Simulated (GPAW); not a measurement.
# Cu K ELNES/XANES of Cu2O (Cuprite, Pn-3m) from DFT

Aim: the dependence of the Cu K near-edge features of Cu2O (Cuprite, Pn-3m) on volume.

Calculated with GPAW 26.7.0; X-ray absorption from dipole matrix elements to empty bands, plane-wave PAW PBE+U.

The database entry behind the starting cell differs from later determinations by our own check (0.1 to 0.3 % short, probably kX units), so it need not match the best structure at ambient conditions.

## Step 1: The structure

The structure is cubic, space group Pn-3m (No. 224). Conventional cell: a = 4.260 Å, b = 4.260 Å, c = 4.260 Å, α = 90.00°, β = 90.00°, γ = 90.00°. Nearest to Cu lie 2 O at 1.84 Å. O has 4 Cu at 1.84 Å nearest. Farther neighbours and most contacts between anions are not listed.

As a file:

```
Cu O
1.0
     4.26000    0.00000    0.00000
     0.00000    4.26000    0.00000
     0.00000    0.00000    4.26000
Cu O
4 2
Direct
  0.75000 0.25000 0.75000
  0.75000 0.75000 0.25000
  0.25000 0.75000 0.75000
  0.25000 0.25000 0.25000
  0.50000 0.50000 0.50000
  0.00000 0.00000 0.00000
```

## Step 2: The field without a hole

A plain self-consistent run shows whether there is a gap and which moments survive; both decide the set-up of the core-hole run.

Input file scf.py:

```python
import numpy as np
from ase import Atoms
from ase.parallel import parprint, paropen
from gpaw import GPAW, PW, FermiDirac, Mixer, MixerDif, setup_paths
from gpaw.test import gen
setup_paths.insert(0, '.')
gen('Cu', name='nch1s', xcname='PBE', corehole=(1, 0, 0), write_xml=True)
from gpaw.mpi import world
world.barrier()

atoms = Atoms('Cu4O2',
    cell=[[4.26, 0, 0],
     [0, 4.26, 0],
     [0, 0, 4.26]],
    scaled_positions=[[0.75, 0.25, 0.75],
     [0.75, 0.75, 0.25],
     [0.25, 0.75, 0.75],
     [0.25, 0.25, 0.25],
     [0.5, 0.5, 0.5],
     [0, 0, 0]],
    magmoms=[1.0, -1.0, 1.0, -1.0, 0.0, 0.0],
    pbc=True)
atoms.calc = calc = GPAW(legacy_gpaw=True, mode=PW(500, force_complex_dtype=True), xc='PBE', setups={'Cu': ':d,5', 0: 'nch1s:d,5'},
    kpts={'size': (6, 6, 6), 'gamma': True}, occupations=FermiDirac(0.05),
    charge=0, mixer=MixerDif(0.05, 8, 50), maxiter=150,
    convergence={'density': 0.0001, 'eigenstates': 1e-6}, txt='scf.txt')
energy = atoms.get_potential_energy() + calc.get_reference_energy()
ef = calc.get_fermi_level()
out = dict(energy=energy, fermi=ef, forces=atoms.get_forces().tolist(), magmoms=atoms.get_magnetic_moments().tolist())
parprint(f'all-electron energy {energy:.4f} eV, Fermi level {ef:.4f} eV')
ev = np.array([[calc.get_eigenvalues(k, s) for k in range(len(calc.get_ibz_k_points()))] for s in range(calc.get_number_of_spins())])
out['homo'], out['lumo'], out['counts'] = ev[ev < ef].max(), ev[ev > ef].min(), sorted(set((ev < ef).sum((0, 2)).tolist()))
out['filled'] = (ev[:, 0] < ef).sum(1).tolist()
import json
with paropen('out.json', 'w') as f:
    json.dump(out, f)
```

Run with:

```bash
> OMP_NUM_THREADS=1 mpirun -n 4 gpaw python scf.py
```

Numbers of over 12 decimals in the logs are rounded to 6 here.

Output:

```text
Input parameters:
  convergence: {density: 0.0001,
                eigenstates: 1e-06}
  kpts: {gamma: True,
         size: (6, 6, 6)}
  maxiter: 150
  mixer: {backend: pulay,
          beta: 0.05,
          method: difference,
          nmaxold: 8,
          weight: 50}
  mode: {ecut: 500.0,
         force_complex_dtype: True,
         name: pw}
  occupations: {fixmagmom: False,
                name: fermi-dirac,
                width: 0.05}
  setups: {0: nch1s:d,5,
           Cu: :d,5}
  xc: PBE

Initialize ...

[... PAW data sets ...]

Reference energy: -184167.512640  # eV

Spin-polarized calculation.
Initial magnetic moment: 0.000000

[... convergence settings ...]
Symmetries present (total): 2
  [... symmetry matrices ...]

216 k-points: 6 x 6 x 6 Monkhorst-Pack grid + [1/12,1/12,1/12]
68 k-points in the irreducible part of the Brillouin zone
       k-points in crystal coordinates                weights
   0:     0.00000000    0.00000000    0.00000000          1/216
   1:     0.00000000    0.00000000    0.16666667          2/216
   2:     0.00000000    0.00000000    0.33333333          2/216
   3:     0.00000000    0.00000000    0.50000000          1/216
   4:     0.16666667   -0.16666667   -0.33333333          2/216
   5:     0.16666667   -0.16666667   -0.16666667          2/216
   6:     0.16666667   -0.16666667    0.00000000          2/216
   7:     0.16666667   -0.16666667    0.16666667          2/216
   8:     0.16666667   -0.16666667    0.33333333          2/216
   9:     0.16666667   -0.16666667    0.50000000          2/216
          ...
  67:     0.50000000    0.50000000    0.50000000          1/216

Wave functions: Plane wave expansion
  Cutoff energy: 500.000 eV
  Number of coefficients (min, max): 1904, 1984
  Pulay-stress correction: 0.000000 eV/Ang^3 (de/decut=0.000000)
  Using FFTW library
  Wavefunction extrapolation:
    Improved wavefunction reuse through dual PAW basis

Occupation numbers: Fermi-Dirac:
  width: 0.0500  # eV

Eigensolver
   Davidson(niter=2)

Densities:
  Coarse grid: 24*24*24 grid
  Fine grid: 48*48*48 grid
  Total Charge: 0.000000

Density mixing:
  Method: difference
  Backend: pulay
  Linear mixing parameter: 0.05
  old densities: 8
  Width of damping distribution: 1.1
  Damping of long wavelength oscillations: 50

[... Hamiltonian set-up ...]
Number of atoms: 6
Number of atomic orbitals: 44
Number of bands in calculation: 38
Number of valence electrons: 56
Bands to converge: occupied

... initialized

Initializing position-dependent things.

Density initialized from atomic densities
Creating initial wave functions:
  38 bands from LCAO basis set

Positions:
   0 Cu     3.195000    1.065000    3.195000    ( 0.0000,  0.0000,  1.0000)
   1 Cu     3.195000    3.195000    1.065000    ( 0.0000,  0.0000, -1.0000)
   2 Cu     1.065000    3.195000    3.195000    ( 0.0000,  0.0000,  1.0000)
   3 Cu     1.065000    1.065000    1.065000    ( 0.0000,  0.0000, -1.0000)
   4 O      2.130000    2.130000    2.130000    ( 0.0000,  0.0000,  0.0000)
   5 O      0.000000    0.000000    0.000000    ( 0.0000,  0.0000,  0.0000)

Unit cell:
           periodic     x           y           z      points  spacing
  1. axis:    yes    4.260000    0.000000    0.000000    24     0.1775
  2. axis:    yes    0.000000    4.260000    0.000000    24     0.1775
  3. axis:    yes    0.000000    0.000000    4.260000    24     0.1775

  Lengths:   4.260000   4.260000   4.260000
  Angles:   90.000000  90.000000  90.000000

Effective grid spacing dv^(1/3) = 0.1775

iter:   1   -27.334468                   -0.0000
iter:   2   -26.784687   -1.58  -1.35    -0.0000
iter:   3   -25.150847   -1.33  -1.40    +0.0000
iter:   4   -25.264898   -2.73  -1.71    +0.0000
iter:   5   -25.191768   -3.15  -1.75    -0.0000
iter:   6   -25.186187   -2.24  -1.91    -0.0000
iter:   7   -25.174029c  -3.00  -2.00    +0.0000
iter:   8   -25.171784c  -4.48  -2.48    +0.0000
iter:   9   -25.168220c  -4.30  -2.57    -0.0000
iter:  10   -25.168112c  -5.30  -3.41    -0.0000
iter:  11   -25.168121c  -6.40c -3.72    +0.0000
iter:  12   -25.168124c  -6.20c -4.00c   -0.0000

Converged after 12 iterations.

Dipole moment: (0.000001, -0.000001, 0.000001) |e|*Ang

Total magnetic moment: (0.000000, 0.000000, -0.000000)
Local magnetic moments:
   0 Cu ( 0.000000,  0.000000,  0.000064)
   1 Cu ( 0.000000,  0.000000, -0.000064)
   2 Cu ( 0.000000,  0.000000,  0.000064)
   3 Cu ( 0.000000,  0.000000, -0.000064)
   4 O  ( 0.000000,  0.000000,  0.000000)
   5 O  ( 0.000000,  0.000000,  0.000000)

Energy contributions relative to reference atoms: (reference = -184167.512640)

Kinetic:        +72.334416
Potential:      -69.191465
External:        +0.000000
XC:             -28.251144
Entropy (-ST):   -0.000010
Local:           -0.059926
SIC:             +0.000000
--------------------------
Free energy:    -25.168129
Extrapolated:   -25.168124

Spin contamination: 0.000212 electrons
Showing only first 2 kpts
                      Up                     Down
 Kpt  Band  Eigenvalues  Occupancy  Eigenvalues  Occupancy
  0    26      4.69954    0.99988      4.69954    0.99988
  0    27      4.69966    0.99988      4.69966    0.99988
  0    28      5.48933    0.00113      5.48933    0.00113
  0    29      6.66503    0.00000      6.66503    0.00000

  1    26      4.64547    0.99996      4.64548    0.99996
  1    27      4.64574    0.99996      4.64574    0.99996
  1    28      5.77773    0.00000      5.77773    0.00000
  1    29      7.04710    0.00000      7.04710    0.00000

Fermi level: 5.14998

Gap: 0.790 eV
Transition (v -> c):
  (s=0, k=0, n=27, [0.00, 0.00, 0.00]) -> (s=1, k=0, n=28, [0.00, 0.00, 0.00])
No difference between direct/indirect transitions

Forces in eV/Ang:
  0 Cu    0.00000   -0.00000    0.00000
  1 Cu    0.00000    0.00000   -0.00000
  2 Cu   -0.00000    0.00000    0.00000
  3 Cu   -0.00000   -0.00000   -0.00000
  4 O    -0.00002    0.00002   -0.00002
  5 O     0.00002   -0.00002    0.00002
Scalar-relativistic atomic PBE calculation for Cu (Copper, Z=29)
Core hole in 1s state (1s occupation: 2.0)
600 radial gridpoints.
|------------------------------------------------|
|------------------------------------------------|
[... the atom generator's iteration count ...]

Energy contributions:
-------------------------
Kinetic:    +1678.611141
XC:           -67.527614
Potential:  -3265.591404
-------------------------
Total:      -1654.507877

state      eigenvalue         ekin         rmax
-----------------------------------------------
1s^2.0 :  -325.121997   419.986041        0.034
2s^2.0 :   -39.032692    78.951233        0.197
2p^6.0 :   -33.699602    76.932155        0.158
3s^2.0 :    -4.213622    17.275202        0.613
3p^6.0 :    -2.651474    15.140742        0.619
3d^10.0:    -0.185175     9.262459        0.603
4s^1.0 :    -0.169359     1.124220        2.272
4p^0.0 :    -0.025646     0.342859        3.660
-----------------------------------------------
(units: Bohr and Hartree)

Generating PAW setup
Kinetic energy of the core from tauc = 1599.969938
Cutoffs:
rc(s)=2.200
rc(p)=2.200
rc(d)=2.000
rc(vbar)=1.800
rc(comp)=2.000
rc(nct)=2.200

Kinetic energy of the core states: 1584.862336
Charge: 0.0
Core electrons: 18.0
Valence electrons: 11.0
Pseudo-core charge: 0.379143
Shape function alpha=2.500
Pseudo-electron charge 4.194501
state    eigenvalue         norm
--------------------------------
4s(1) :    -0.169359     1.055123
*s    :     0.830641
4p(0) :    -0.025646     1.001365
*p    :     0.974354
3d(10):    -0.185175     0.276023
*d    :     0.814825
--------------------------------

Diagonalizing with gridspacing h=0.050

state   all-electron     PAW
-------------------------------
4s:      -0.169359    -0.169444
4p:      -0.025646    -0.025509
3d:      -0.185175    -0.185614
*f:                    0.070264
-------------------------------
all-electron energy -184192.6808 eV, Fermi level 5.1500 eV
```

Elapsed: 44 s, on 4 MPI ranks of Intel Xeon Platinum 8488C (Sapphire Rapids), shared host; peak memory 0.3 GiB.

The mesh shows a gap of 0.79 eV, so the hole is first treated in a charged cell, without the excited electron.

## Step 3: Supercell without a hole, the energy reference

The photon energy needs a difference of total energies, so the cell and mesh of the coming hole run are first run without a hole.

scf.py: that of step 2 with these lines changed.

```diff
@@ -10,16 +10,22 @@
 
-atoms = Atoms('Cu4O2',
-    cell=[[4.26, 0, 0],
-     [0, 4.26, 0],
-     [0, 0, 4.26]],
-    scaled_positions=[[0.75, 0.25, 0.75],
-     [0.75, 0.75, 0.25],
-     [0.25, 0.75, 0.75],
-     [0.25, 0.25, 0.25],
-     [0.5, 0.5, 0.5],
-     [0, 0, 0]],
-    magmoms=[1.0, -1.0, 1.0, -1.0, 0.0, 0.0],
+atoms = Atoms('Cu8O4',
+    cell=[[4.26, 0, 4.26],
+     [0, 4.26, 4.26],
+     [-4.26, 0, 4.26]],
+    scaled_positions=[[0.625, 0.25, 0.875],
+     [0.125, 0.25, 0.375],
+     [0.125, 0.75, 0.375],
+     [0.625, 0.75, 0.875],
+     [0.125, 0.75, 0.875],
+     [0.625, 0.75, 0.375],
+     [0.125, 0.25, 0.875],
+     [0.625, 0.25, 0.375],
+     [0.25, 0.5, 0.75],
+     [0.75, 0.5, 0.25],
+     [0, 0, 0],
+     [0.5, 0, 0.5]],
+    magmoms=[1.0, 1.0, -1.0, -1.0, 1.0, 1.0, -1.0, -1.0, 0.0, 0.0, 0.0, 0.0],
     pbc=True)
 atoms.calc = calc = GPAW(legacy_gpaw=True, mode=PW(500, force_complex_dtype=True), xc='PBE', setups={'Cu': ':d,5', 0: 'nch1s:d,5'},
-    kpts={'size': (6, 6, 6), 'gamma': True}, occupations=FermiDirac(0.05),
+    kpts={'size': (4, 4, 4), 'gamma': True}, occupations=FermiDirac(0.02),
     charge=0, mixer=MixerDif(0.05, 8, 50), maxiter=150,
```

Output:

```text
Input parameters:
  convergence: {density: 0.0001,
                eigenstates: 1e-06}
  kpts: {gamma: True,
         size: (4, 4, 4)}
  maxiter: 150
  mixer: {backend: pulay,
          beta: 0.05,
          method: difference,
          nmaxold: 8,
          weight: 50}
  mode: {ecut: 500.0,
         force_complex_dtype: True,
         name: pw}
  occupations: {fixmagmom: False,
                name: fermi-dirac,
[...]
*s    :     0.830641
4p(0) :    -0.025646     1.001365
*p    :     0.974354
3d(10):    -0.185175     0.276023
*d    :     0.814825
--------------------------------

Diagonalizing with gridspacing h=0.050

state   all-electron     PAW
-------------------------------
4s:      -0.169359    -0.169444
4p:      -0.025646    -0.025509
3d:      -0.185175    -0.185614
*f:                    0.070264
-------------------------------
all-electron energy -368385.3676 eV, Fermi level 5.1061 eV
[key lines of the parts left out:]
Converged after 13 iterations.
Dipole moment: (-23.078781, -0.000024, -0.000031) |e|*Ang
Free energy:    -50.342998
Fermi level: 5.10614
```

Wall time 69 s (4 MPI ranks); peak memory 0.51 GiB; 4.6 min of CPU time.

Reference energy: -368385.368 eV with the cores included.

(Part 1 of 4 ends here.)

[Banner, clock and machine lines of the logs are left out without a mark of their own.]

[Logs are printed without paths, hosts, clocks, repeated set-up lines and the standing remarks that a program may print on its own settings, such as how far it seeks lower states.]

[Hosts, paths, dates, database ids (printed as entryN), source tags and the programs' standing remarks are cut or masked in the printed files.]

[Lists of maxima count a maximum above −3 eV only where it reaches 4 % of the highest in the window and stands out from its surroundings by 2 % of it (1.5 % where it reaches 55 %); shoulders and weaker maxima are passed over, and of the rest the first, up to two pre-edge ones and the few strongest are named.]
